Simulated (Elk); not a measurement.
# E(M) of TiAu, part 2 of 2

Wanted: E(M) for TiAu, to see how near it is to a magnetic instability.

Elk 11.2.3 (patched build); PBE; all-electron APW+lo, Dirac cores, scalar-relativistic bands.

So far, magnetization (μB): step 2 (the free run) 0.669; step 3 (moment fixed at 0.634 μB) 0.634.

### 4. Moment fixed at 0.476 μB

elk.in reads:

```
tasks
  1

xctype
  20

rgkmax
  7.0

nempty
  12

swidth
  0.005

reducebf
  0.5

epsengy
  1e-05

maxscl
  120

lmaxi
  3

spinpol
  .true.

fsmtype
  1

momfix
  0.000000 0.000000 0.476000

taufsm
  0.02

sppath
  './'

avec
  6.14916880953 0.00000000000 0.00000000000
  0.00000000000 6.14916880953 0.00000000000
  0.00000000000 0.00000000000 6.14916880953

atoms
  2
  'Ti.in'
  1
  0.5000000000 0.5000000000 0.5000000000   0.000000 0.000000 -0.000075
  'Au.in'
  1
  0.0000000000 0.0000000000 0.0000000000   0.000000 0.000000 0.000000

ngridk
  8 8 8
```

Launch:

```
$ OMP_NUM_THREADS=2 elk
```

Numbers of over 12 decimals in the logs are rounded to 6 here.

The program printed:

```text
┌─────────────────────────┐
│ Elk code version 11.2.3 │
└─────────────────────────┘

All units are atomic (Hartree, Bohr, etc.)

┌──────────────────────────────────────────┐
│ Ground-state run resuming from STATE.OUT │
└──────────────────────────────────────────┘

Lattice vectors :
   6.149168810       0.000000000       0.000000000
   0.000000000       6.149168810       0.000000000
   0.000000000       0.000000000       6.149168810

Species : 1 (Ti)
 muffin-tin radius :    2.400000000
[...]
total in muffin-tins        :    98.75385370
 total calculated charge     :    100.9998195
 total charge                :    101.0000000
 error                       :   0.1805339102E-03

Moments :
 interstitial                :   0.8549349305E-01
 muffin-tins
  species : 1 (Ti)
   atom 1                    :   0.3464264632
  species : 2 (Au)
   atom 1                    :   0.4407810665E-01
 total in muffin-tins        :   0.3905045699
 total moment                :   0.4759980629

FSM global effective field   :   0.2930969051E-03

┌──────────────────────────────┐
│ Self-consistent loop stopped │
└──────────────────────────────┘

Wrote STATE.OUT

[key lines of the parts left out:]
total energy                :     -19901.752334786
```

Wall time 2.3 min (2 threads of Arm Neoverse V2, shared host); peak memory 0.25 GiB; 4.4 min of CPU time.

This step gave:

```yaml
magnetization: 0.4760 μB
```

It lies 0.821 meV a cell above the free run.

### 5. Moment fixed at 1.269 μB

Changes to elk.in since step 4:

```diff
@@ -34,3 +34,3 @@
 momfix
-  0.000000 0.000000 0.476000
+  0.000000 0.000000 1.269000
```

Launch:

```
$ OMP_NUM_THREADS=2 elk
```

The program printed:

```text
┌─────────────────────────┐
│ Elk code version 11.2.3 │
└─────────────────────────┘

All units are atomic (Hartree, Bohr, etc.)

┌──────────────────────────────────────────┐
│ Ground-state run resuming from STATE.OUT │
└──────────────────────────────────────────┘

Lattice vectors :
   6.149168810       0.000000000       0.000000000
   0.000000000       6.149168810       0.000000000
   0.000000000       0.000000000       6.149168810

Species : 1 (Ti)
 muffin-tin radius :    2.400000000
[...]
total in muffin-tins        :    98.76701546
 total calculated charge     :    100.9998103
 total charge                :    101.0000000
 error                       :   0.1896870291E-03

Moments :
 interstitial                :   0.2380692539
 muffin-tins
  species : 1 (Ti)
   atom 1                    :   0.8909884393
  species : 2 (Au)
   atom 1                    :   0.1399420488
 total in muffin-tins        :    1.030930488
 total moment                :    1.268999742

FSM global effective field   :  -0.4410414067E-02

┌──────────────────────────────┐
│ Self-consistent loop stopped │
└──────────────────────────────┘

Wrote STATE.OUT

[key lines of the parts left out:]
total energy                :     -19901.751297217
```

Elapsed: 2.2 min, on 2 threads; peak memory 0.24 GiB; 4.2 min of CPU time.

Numbers from this step:

```yaml
magnetization: 1.269 μB
```

It lies 29.1 meV a cell above the free run.

### 6. A faulty input

A slip in the input shows what the program catches and what it lets pass.

elk.in reads:

```
tasks
  0

xctype
  20

rgkmax
  7.0

nempty
  12

swidth
  0.005

reducebf
  0.5

epsengy
  1e-05

maxscl
  5

lmaxi
  3

spinpol
  .true.

sppath
  './'

avec
  6.14916880953 0.00000000000 0.00000000000
  0.00000000000 6.14916880953 0.00000000000
  0.00000000000 0.00000000000 6.14916880953

atoms
  2
  'Ti.in'
  1
  0.5000000000 0.5000000000 0.5000000000   0.000000 0.000000 -0.075000
  'Au.in'
  1
  0.0000000000 0.0000000000 0.0000000000   0.000000 0.000000 0.000000

ngridk
  8 8 8
```

Launch:

```
$ OMP_NUM_THREADS=2 elk
```

The program printed:

```text
Warning(gndstate): failed to reach self-consistency after 5 loops

--- INFO.OUT ---
┌─────────────────────────┐
│ Elk code version 11.2.3 │
└─────────────────────────┘

All units are atomic (Hartree, Bohr, etc.)

┌─────────────────────────────────────────────────┐
│ Ground-state run starting from atomic densities │
└─────────────────────────────────────────────────┘

Lattice vectors :
   6.149168810       0.000000000       0.000000000
   0.000000000       6.149168810       0.000000000
   0.000000000       0.000000000       6.149168810

Species : 1 (Ti)
 muffin-tin radius :    2.400000000
 atomic positions (lattice), magnetic fields (Cartesian) :
  1 :   0.00000000  0.00000000  0.00000000    0.00000000  0.00000000 -0.07500000

Species : 2 (Au)
 muffin-tin radius :    2.800000000
 atomic positions (lattice), magnetic fields (Cartesian) :
  1 :   0.50000000  0.50000000  0.50000000    0.00000000  0.00000000  0.00000000

Total number of atoms per unit cell :    2
Total muffin-tin volume :    149.8581584
 ratio of muffin-tin to unit cell volume :   0.6445122025

Spin treatment :
 spin-polarised
 global magnetic field (Cartesian) :    0.000000000       0.000000000       0.000000000
 collinear magnetisation in z-direction

Number of Bravais lattice symmetries :   48
Number of crystal symmetries         :   48
Crystal has inversion symmetry
Real symmetric eigensolver will be used

k-point grid :      8     8     8
k-point offset :    0.000000000       0.000000000       0.000000000
k-point set is reduced with full crystal symmetry group
Total number of k-points :       35

Muffin-tin radius times maximum |G+k| :    7.000000000
 using average radius
Maximum |G+k| for APW functions       :    2.692307692
Maximum (1/2)|G+k|²                   :    3.624260355
Maximum |G| for potential and density :    12.00000000
Constant for pseudocharge density :    8
 order of it for each species :   15  15
 order of it for pair densities of each species (exact exchange by exxq0 0: 15) :    8  11
Radial integration step length :    1

G-vector grid sizes :     24    24    24
Number of G-vectors :     6763

Maximum angular momentum used for
 APW functions            :    8
 outer part of muffin-tin :    6

Number of empty states         :     24
Total number of valence states :     92
Total number of core states    :     58

Third-order local-orbitals added for an l without core states : T
Total number of local-orbitals :     56

Exchange-correlation functional :     20     0     0
 Perdew-Burke-Ernzerhof, Phys. Rev. Lett. 77, 3865 (1996)
 gradient requirement :    1
 generalised gradient approximation (GGA)

Smearing type :    3
 Fermi-Dirac
Smearing width :   0.5000000000E-02
Effective electronic temperature (K) :    1578.875124

Mixing type :    3
 Broyden mixing, J. Phys. A: Math. Gen. 17, L317 (1984)

Kohn-Sham potential initialised from atomic data

┌──────────────────────────────┐
│ Self-consistent loop started │
└──────────────────────────────┘

[... earlier loops left out ...]

┌─────────────────┐
│ Loop number : 5 │
└─────────────────┘

Reached self-consistent loops maximum

Energies :
 Fermi                       :     0.312284
 sum of occupied eigenvalues :     -12219.267219076
 electron kinetic            :      22749.206928856
 core electron kinetic       :      21796.379788087
 Coulomb                     :     -42244.619794699
 Coulomb potential           :     -34426.461837287
 nuclear-nuclear             :     -1778.1553618257
 electron-nuclear            :     -46548.940703348
 Hartree                     :      6082.4762704744
 Madelung                    :     -25031.388876056
 xc potential                :     -542.00655751492
 xc effective B-field        :    -0.53370203079187E-02
 external B-field            :      0.000000
 exchange                    :     -401.84834131008
 correlation                 :     -5.829201
 electron entropic           :    -0.48826620531470E-02
 total energy                :     -19903.095290737
 (external B-field energy excluded from total)

Density of states at Fermi energy :    60.03922076
 (states/Hartree/unit cell)

Estimated indirect band gap :   0.1441742615E-02
 from k-point 2 to k-point 16
Estimated direct band gap   :   0.4507443741E-02
 at k-point 6

Charges :
 core                        :    58.00000000
 valence                     :    43.00000000
 interstitial                :    2.282345580
 muffin-tins (core leakage)
  species : 1 (Ti)
   atom 1                    :    19.82480863     ( -0.2204128844E-06)
  species : 2 (Au)
   atom 1                    :    78.89284579     (  0.9629381866E-04)
 total in muffin-tins        :    98.71765442
 total calculated charge     :    100.9999025
 total charge                :    101.0000000
[...]
Moments :
 interstitial                :   0.1184493538
 muffin-tins
  species : 1 (Ti)
   atom 1                    :   0.4030026503
  species : 2 (Au)
   atom 1                    :   0.4883394331E-01
 total in muffin-tins        :   0.4518365936
 total moment                :   0.5702859474

┌──────────────────────────────┐
│ Self-consistent loop stopped │
└──────────────────────────────┘

Wrote STATE.OUT
```

Elapsed: 32 s, on 2 threads; peak memory 0.25 GiB.

The run stopped without converging, so none of its numbers is a property of the system.

The fault put into the input: too few SCF loops.

The limit on cycles came before convergence; raising it mends this.

### 7. E(M)

In all 9 moments were held (0, 0.159, 0.317, 0.476, 0.634, 0.793, 0.952, 1.11, 1.269 μB), each run going on from a saved state. The curve holds those that converged and the free run; sizes are given without sign.

The energy over the lowest by total spin moment:

```csv
total spin moment (μB a cell),energy over the lowest (meV a cell)
0.000,3.38
0.159,3.07
0.317,2.08
0.476,0.821
0.634,0.140
0.669,0
0.793,0.861
0.952,4.69
1.110,13.3
1.269,29.1
```

Slope dE/dM read from the holding field against total spin moment:

```
total spin moment (μB a cell)  slope dE/dM read from the holding field (meV/μB)
                        0.000                                          -0.00445
                        0.159                                             -5.03
                        0.317                                             -8.26
                        0.476                                             -7.98
                        0.634                                             -2.23
                        0.793                                              11.4
                        0.952                                              35.8
                        1.110                                              73.1
                        1.269                                               120
```

### 8. Results

```json
{"moment of the free run": "0.669 μB a cell", "moment of the lowest point": "0.669 μB a cell", "energy at zero total moment": "3.38 meV a cell over the lowest"}
```

**Reading.** The curve is lowest at 0.669 μB a cell and has risen by 29.1 meV at 1.27 μB. No other minimum shows on the points computed. The parallel moment gains 3.4 meV a cell against zero total moment. The field's energy is not in the curve.

[Logs and program files are shortened in this print: banners, set-up blocks, solver, clock and traceback lines can be left out without a mark of their own.]

[Logs are printed without paths, hosts, clocks, repeated set-up lines and the standing remarks that a program may print on its own settings, such as how far it seeks lower states.]

[Hosts, paths, dates, database ids (printed as entryN), source tags and the programs' standing remarks are cut or masked in the printed files.]

[Where a cell is said to come from a database of computed structures, the database is the Materials Project.]
